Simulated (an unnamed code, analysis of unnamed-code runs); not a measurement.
# monolayer BiS2 with V_S-F_S, part 2 of 3

We look for the structure, spin, formation energy and gap states of neutral V_S-F_S in monolayer BiS2. Model: a cell of 36 host atoms with 2 S taken out and 1 F put in.

unnamed code; plane-wave PAW DFT, PBE; supercells relaxed in a periodic cell with vacuum, the primitive cell and the final single points with the Coulomb interaction cut along the normal.

So far. Step 4 (Band edges against the vacuum level): The band edges were searched for over the zone, on the density of this mesh. The valence top lies 5.71 eV and the conduction bottom 4.23 eV below the vacuum level: a gap of 1.47 eV.

## 5. Relaxing the neutral defect

Level of this step: plane-wave PAW DFT, PBE, fully periodic cell with vacuum; relaxation of a defect in a monolayer at fixed charge, a uniform background where charged (unnamed code).

Atoms start from random displacements, so no symmetry is imposed. The relaxation runs in a plain periodic cell, 17 Å high against 33 Å with the cut-off, with 14 Å between the perfect sheet and its image; that is cheaper, but a defect with a dipole feels the field of its images there. The electron count is odd, and the moment is held at 1 μB.

q0_M1.relax/input.yaml reads:

```yaml
crystal:
  lattice:
    - [15.70912329, -0.23361147, 0.0]
    - [-3.04104643, 11.93451618, 0.0]
    - [0.0, 0.0, 17.0]
  atoms:
    - { symbol: Bi, position: [0.48865678, 0.32955226, 0.47297115] }
    - { symbol: Bi, position: [0.19849686, 0.23283229, 0.52702885] }
    - { symbol: S, position: [0.09314728, 0.03104909, 0.59207021] }
    - { symbol: S, position: [0.30087892, 0.10029297, 0.4509284] }
    - { symbol: S, position: [0.09400635, 0.19800212, 0.40792979] }
    - { symbol: S, position: [0.38627471, 0.12875824, 0.5490716] }
    - { symbol: Bi, position: [0.48865678, 0.66288559, 0.47297115] }
    - { symbol: Bi, position: [0.19849686, 0.56616562, 0.52702885] }
    - { symbol: S, position: [0.09314728, 0.36438243, 0.59207021] }
    - { symbol: F, position: [0.30087892, 0.43362631, 0.4509284] }
    - { symbol: S, position: [0.09400635, 0.53133545, 0.40792979] }
    - { symbol: Bi, position: [0.48865678, 0.99621893, 0.47297115] }
    - { symbol: Bi, position: [0.19849686, 0.89949895, 0.52702885] }
    - { symbol: S, position: [0.09314728, 0.69771576, 0.59207021] }
    - { symbol: S, position: [0.30087892, 0.76695964, 0.4509284] }
    - { symbol: S, position: [0.09400635, 0.86466878, 0.40792979] }
    - { symbol: S, position: [0.38627471, 0.7954249, 0.5490716] }
    - { symbol: Bi, position: [0.98865678, 0.32955226, 0.47297115] }
    - { symbol: Bi, position: [0.69849686, 0.23283229, 0.52702885] }
    - { symbol: S, position: [0.59314728, 0.03104909, 0.59207021] }
    - { symbol: S, position: [0.80087892, 0.10029297, 0.4509284] }
    - { symbol: S, position: [0.59400635, 0.19800212, 0.40792979] }
    - { symbol: S, position: [0.88627471, 0.12875824, 0.5490716] }
    - { symbol: Bi, position: [0.98865678, 0.66288559, 0.47297115] }
    - { symbol: Bi, position: [0.69849686, 0.56616562, 0.52702885] }
    - { symbol: S, position: [0.59314728, 0.36438243, 0.59207021] }
    - { symbol: S, position: [0.80087892, 0.43362631, 0.4509284] }
    - { symbol: S, position: [0.59400635, 0.53133545, 0.40792979] }
    - { symbol: S, position: [0.88627471, 0.46209157, 0.5490716] }
    - { symbol: Bi, position: [0.98865678, 0.99621893, 0.47297115] }
    - { symbol: Bi, position: [0.69849686, 0.89949895, 0.52702885] }
    - { symbol: S, position: [0.59314728, 0.69771576, 0.59207021] }
    - { symbol: S, position: [0.80087892, 0.76695964, 0.4509284] }
    - { symbol: S, position: [0.59400635, 0.86466878, 0.40792979] }
    - { symbol: S, position: [0.88627471, 0.7954249, 0.5490716] }
basis:
  ecutwfc: 420
  xc_grid: 2
hamiltonian:
  xc: pbe
kpoints:
  mp_grid: { grid: [2, 1, 1] }
magnetization:
  spin_polarized: true
  initial_magnetization: 1
  spin_locking: { lock_magnetization: hard }
scf:
  occupations: { method: fixed }
  max_iter: 60
output:
  forces: true
relax:
  f_tol: 0.03
  max_steps: 80
  random_displacement: { amplitude: 0.03, seed: 8327 }
```

Started as:

```console
dft run input.yaml --threads 4 --pin off --max-ram 10362MiB --backend cpu --events-out ev --progress --plain --runs-dir out
```

Numbers of over 12 decimals in the logs are rounded to 6 here.

What it wrote:

```text
[...]
Crystal: 35 atoms, lattice volume = 3175.096 Å³
Basis set: ecut = 420 eV, 62085 PW (Γ), exchange–correlation on 216×180×240 points (8 copies of the dense FFT grid, shifted against one another)
Bands: 195, of which v1, the nominal top of the filled ones, is band 160 counted from 1 (159 counted from 0)
Symmetry: 1 space group operations
k-points: 2
[...]
Starting moments: Σ|m| = 1 μB on 35 of 35 sites
[...]
SCF iter   1: F=—  HF=-169429.569190 eV  |F-HF|=—  |Δ(HF+E_count)|=         —  Δρ=1.30e-2 (↑1.26e-2 ↓1.30e-2)  dr2=3.90e1  dr2_m=1.37e-2  M=1.000 μB ∫|m|=1.007 μB  β_m=0.30  ethr=3.10e-3  ⟨swp⟩=5.0  Hψ=2320  notcnv=0  defer=116
[...]
spin=Collinear: Resta preconditioning applied to the charge; magnetization (m = ρ↑ − ρ↓) channel mixes plain (no charge-response kernel on spin).
SCF iter   2: F=—  HF=-169420.458660 eV  |F-HF|=—  |Δ(HF+E_count)|=    9.11e0  Δρ=6.27e-3 (↑5.98e-3 ↓6.27e-3)  dr2=6.72e0  dr2_m=7.74e-3  M=1.000 μB ∫|m|=1.011 μB  β_m=0.39  ethr=3.10e-3  ⟨swp⟩=3.0  Hψ=1291  notcnv=0  defer=131
[...]
SCF iter  12: F=-169418.942966 eV  HF=-169418.942966 eV  |F-HF|=1.31e-7  |Δ(HF+E_count)|=   7.37e-7  Δρ=1.69e-6 (↑1.62e-6 ↓1.69e-6)  dr2=4.12e-7  dr2_m=3.26e-8  M=1.000 μB ∫|m|=1.115 μB  ethr=2.79e-10  ⟨swp⟩=2.5  Hψ=1436  notcnv=0
SCF 1 converged in 12 iterations: F = -169418.942966 eV  dr2 = 4.12e-7
[...]
relax step   1: F+E_penalty+E_count = -169418.94296633 eV  Δ(F+E_penalty+E_count) = +0.000e0 eV  max|allowed force component| = 9.596e-1 eV/Å  Δτ_max = 0.0000 Å  (12 SCF iters, dr2 threshold 2.25e-5 eV, accepted)
[...]
relax step   2: F+E_penalty+E_count = -169419.32422249 eV  Δ(F+E_penalty+E_count) = -3.813e-1 eV  max|allowed force component| = 6.679e-1 eV/Å  Δτ_max = 0.1948 Å  (7 SCF iters, dr2 threshold 5.76e-5 eV, accepted)
relax step   3: F+E_penalty+E_count = -169419.54694668 eV  Δ(F+E_penalty+E_count) = -2.227e-1 eV  max|allowed force component| = 4.347e-1 eV/Å  Δτ_max = 0.1950 Å  (7 SCF iters, dr2 threshold 2.79e-5 eV, accepted)
relax step   4: F+E_penalty+E_count = -169419.64641899 eV  Δ(F+E_penalty+E_count) = -9.947e-2 eV  max|allowed force component| = 1.210e-1 eV/Å  Δτ_max = 0.1949 Å  (6 SCF iters, dr2 threshold 8.01e-5 eV, accepted)
relax step   5: F+E_penalty+E_count = -169419.60684284 eV  Δ(F+E_penalty+E_count) = +3.958e-2 eV  max|allowed force component| = 2.781e-1 eV/Å  Δτ_max = 0.2000 Å  (10 SCF iters, dr2 threshold 1.13e-6 eV, rejected (line search))
relax step   6: F+E_penalty+E_count = -169419.66935451 eV  Δ(F+E_penalty+E_count) = -2.294e-2 eV  max|allowed force component| = 4.429e-2 eV/Å  Δτ_max = 0.1000 Å  (11 SCF iters, accepted)
relax step   7: F+E_penalty+E_count = -169419.66613805 eV  Δ(F+E_penalty+E_count) = +3.216e-3 eV  max|allowed force component| = 7.903e-2 eV/Å  Δτ_max = 0.0744 Å  (11 SCF iters, rejected (line search))
relax step   8: F+E_penalty+E_count = -169419.67201525 eV  Δ(F+E_penalty+E_count) = -2.661e-3 eV  max|allowed force component| = 3.819e-2 eV/Å  Δτ_max = 0.0356 Å  (10 SCF iters, accepted)
[...]
relax step   9: F+E_penalty+E_count = -169419.67320295 eV  Δ(F+E_penalty+E_count) = -1.188e-3 eV  max|allowed force component| = 2.682e-2 eV/Å  Δτ_max = 0.0171 Å  (8 SCF iters, accepted)
SCF converged after 8 iterations
Stability checked in part: among states of this total moment the steps that led to this state did not find it unstable. No probe was made; neither looks for a lower state of another moment (fixed_total_moment; see scf.lower_state_search)
Magnetization: 1.0000 μB (160.0000 up, 159.0000 down)
Absolute magnetization: 1.1251 μB (∫|ρ↑−ρ↓|, with the PAW one-centre terms)
[...]
Per-site moments (μB) at R_I (Å): [(0.055640, 1.051520), (0.00550314, 0.987831), (0.0083435, 1.061089), [... 32 left out ...]
Free energy (F): -169419.673203 eV
[...]
Internal energy: -169419.673203 eV  (E = F + TS)
E sigma→0 (E₀):  -169419.673203 eV
Fermi energy:    -0.930822 (↑ -0.930822, ↓ -2.270204) eV
[...]
--- Forces (eV/Å), atoms counted from 1 ---
  atom   1  Bi     0.00756868     0.00238165     0.00199561
  atom   2  Bi     0.00086702    -0.00989984    -0.00462837
  atom   3  S      0.00498159    -0.00476561     0.00220952
  atom   4  S      0.00543314    -0.00975569    -0.00343806
  atom   5  S      0.00495278     0.00972978     0.00459062
  atom   6  S     -0.00349460     0.00010210     0.00369929
  atom   7  Bi     0.01696614    -0.00310289     0.00036390
  atom   8  Bi     0.00512097     0.00014722     0.00525151
  atom   9  S     -0.00030252     0.00118541    -0.01074797
  atom  10  F     -0.01248934     0.01473568    -0.00172862
  atom  11  S      0.00183002    -0.00327567     0.00284166
  atom  12  Bi     0.00683899     0.00485557    -0.00177491
  atom  13  Bi    -0.02681795     0.00178568     0.00407190
  atom  14  S      0.00676324    -0.00458678     0.00123661
  atom  15  S     -0.00069698     0.01276460     0.00033241
  atom  16  S      0.00372959    -0.00520162    -0.00496991
  atom  17  S     -0.00490734    -0.00567333    -0.00003062
  atom  18  Bi     0.00660395    -0.00348348     0.00182928
  atom  19  Bi    -0.00524724     0.00267718    -0.00160092
  atom  20  S      0.00134620     0.00158007     0.00066397
  atom  21  S     -0.00507779    -0.00141949     0.00427788
  atom  22  S     -0.00756963    -0.00439228     0.00208159
  atom  23  S      0.00889507    -0.00388134    -0.00264500
  atom  24  Bi     0.00113747     0.01177570    -0.00198771
[...]
atom  28  S     -0.00571436     0.00556601    -0.00491661
  atom  29  S     -0.00572624     0.00682676    -0.00009322
  atom  30  Bi     0.00387684    -0.00423943    -0.00084921
  atom  31  Bi     0.00293053    -0.00144188     0.00164816
  atom  32  S     -0.00151664     0.00022235     0.00152646
  atom  33  S     -0.00200811     0.00278193    -0.00309514
  atom  34  S     -0.01065358    -0.00228914     0.00147728
  atom  35  S     -0.00022783    -0.00574853    -0.00208436
  max |Σ_I F_I| component: 3.08e-5 eV/Å
--- Relaxed structure (9 steps of the walk, 7 accepted, 0 SCFs on fresh bases) ---
  F+E_penalty+E_count = -169419.67320295 eV   max|allowed force component| = 2.682e-2 eV/Å
  atoms:
    - { symbol: Bi, position: [0.491660, 0.333485, 0.472281] }
    - { symbol: Bi, position: [0.198605, 0.237866, 0.525836] }
    - { symbol: S, position: [0.096813, 0.033408, 0.588277] }
    - { symbol: S, position: [0.304028, 0.105944, 0.449000] }
    - { symbol: S, position: [0.096802, 0.202747, 0.405275] }
    - { symbol: S, position: [0.385599, 0.134080, 0.549619] }
    - { symbol: Bi, position: [0.491477, 0.661389, 0.473708] }
    - { symbol: Bi, position: [0.198592, 0.561326, 0.526014] }
    - { symbol: S, position: [0.088954, 0.362390, 0.591636] }
    - { symbol: F, position: [0.273633, 0.423788, 0.483716] }
    - { symbol: S, position: [0.096659, 0.528817, 0.405580] }
    - { symbol: Bi, position: [0.485010, 0.995155, 0.477679] }
    - { symbol: Bi, position: [0.202552, 0.900952, 0.522152] }
    - { symbol: S, position: [0.097850, 0.698038, 0.589082] }
    - { symbol: S, position: [0.304232, 0.762838, 0.449650] }
    - { symbol: S, position: [0.096712, 0.864915, 0.403991] }
    - { symbol: S, position: [0.385308, 0.790284, 0.550616] }
    - { symbol: Bi, position: [0.988657, 0.329517, 0.469809] }
    - { symbol: Bi, position: [0.697655, 0.232579, 0.526630] }
    - { symbol: S, position: [0.593923, 0.031764, 0.593987] }
    - { symbol: S, position: [0.796397, 0.097493, 0.448549] }
    - { symbol: S, position: [0.588342, 0.197644, 0.409853] }
    - { symbol: S, position: [0.885026, 0.125983, 0.544407] }
    - { symbol: Bi, position: [0.992121, 0.663549, 0.470607] }
    - { symbol: Bi, position: [0.700690, 0.566750, 0.528892] }
    - { symbol: S, position: [0.591918, 0.365481, 0.592634] }
    - { symbol: S, position: [0.799324, 0.435195, 0.450417] }
    - { symbol: S, position: [0.597091, 0.533250, 0.408743] }
    - { symbol: S, position: [0.887536, 0.463455, 0.546515] }
    - { symbol: Bi, position: [0.992130, 0.997616, 0.469219] }
    - { symbol: Bi, position: [0.697631, 0.899349, 0.527515] }
    - { symbol: S, position: [0.592355, 0.695402, 0.593660] }
    - { symbol: S, position: [0.801630, 0.765923, 0.452050] }
    - { symbol: S, position: [0.588346, 0.860226, 0.410667] }
    - { symbol: S, position: [0.891587, 0.798215, 0.546816] }
```

Elapsed: 8.6 min, on 4 threads of Arm Neoverse V1, shared host; peak memory 6.8 GiB.

In the next tables energies count from the displaced start, and moves from the positions in the input.

Relaxation path:

```
step  energy less that of the first step (eV)  largest force component (eV/Å)
   1                                   0.0000                          0.9596
   2                                  -0.3813                          0.6679
   3                                  -0.6040                          0.4347
   4                                  -0.7035                          0.1210
   5                                  -0.6639                          0.2781
   6                                  -0.7264                          0.0443
   7                                  -0.7232                          0.0790
   8                                  -0.7290                          0.0382
   9                                  -0.7302                          0.0268
```

Relaxation steps 5, 7 were tried and not accepted.

The atoms that moved most (Å, from the sites as typed, ahead of the random displacement, the mean shift of all atoms taken out):

| atom | dx | dy | dz | length |
| --- | --- | --- | --- | --- |
| F10 | -0.396 | -0.110 | 0.555 | 0.691 |
| Bi13 | 0.061 | 0.018 | -0.085 | 0.106 |
| S34 | -0.073 | -0.050 | 0.045 | 0.099 |
| Bi12 | -0.052 | -0.011 | 0.078 | 0.094 |
| S35 | 0.077 | 0.033 | -0.040 | 0.093 |
| S14 | 0.075 | 0.004 | -0.053 | 0.092 |
| S22 | -0.086 | -0.002 | 0.031 | 0.091 |
| S3 | 0.053 | 0.029 | -0.066 | 0.089 |

The relaxed structure:

```xyz
35
Lattice="15.7091 -0.2336 0.0000 -3.0410 11.9345 0.0000 0.0000 0.0000 17.0000" Properties=species:S:1:pos:R:3
Bi    6.7094    3.8651    8.0288
Bi    2.3966    2.7924    8.9392
S     1.4193    0.3761   10.0007
S     4.4538    1.1934    7.6330
S     0.9041    2.3971    6.8897
S     5.6497    1.5101    9.3435
Bi    5.7094    7.7785    8.0530
Bi    1.4127    6.6528    8.9422
S     0.2953    4.3042   10.0578
F     3.0098    4.9938    8.2232
S    -0.0897    6.2886    6.8949
Bi    4.5928   11.7634    8.1205
Bi    0.4421   10.7051    8.8766
S    -0.5856    8.3079   10.0144
S     2.4594    9.0330    7.6440
S    -1.1110   10.2997    6.8678
S     3.6496    9.3416    9.3605
Bi   14.5289    3.7017    7.9868
Bi   10.2523    2.6127    8.9527
S     9.2334    0.2403   10.0978
S    12.2142    0.9775    7.6253
S     8.6413    2.2213    6.9675
S    13.5199    1.2968    9.2549
Bi   13.5675    7.6874    8.0003
Bi    9.2837    6.6002    8.9912
S     8.1871    4.2236   10.0748
S    11.2332    5.0071    7.6571
S     7.7581    6.2246    6.9486
S    12.5330    5.3238    9.2907
Bi   12.5517   11.6743    7.9767
Bi    8.2242   10.5703    8.9678
S     7.1906    8.1609   10.0922
S    10.2637    8.9537    7.6848
S     6.6264   10.1289    6.9813
S    11.5786    9.3180    9.2959
```

The atoms nearest to the centre after the run:

```csv
atom,distance (Å)
F10,1.096
Bi2,2.998
Bi8,3.000
Bi7,3.053
Bi1,3.055
S28,4.146
S9,4.164
S6,4.173
S15,4.173
S4,4.184
S17,4.185
```

With the common shift of the atoms taken out, the largest displacement is 0.69 Å, and the sheet with its defect is 0.10 Å thicker than the perfect one.

(Continued in part 3 of 3.)

[Logs are printed without paths, hosts, clocks, repeated set-up lines and the standing remarks that a program may print on its own settings, such as how far it seeks lower states.]

[Hosts, paths, dates, database ids (printed as entryN), source tags and the programs' standing remarks are cut or masked in the printed files.]

[Maps of the electrostatic potential energy from the unnamed code leave out the sawtooth potential of an applied field or a dipole correction, so their vacuum need not be flat.]
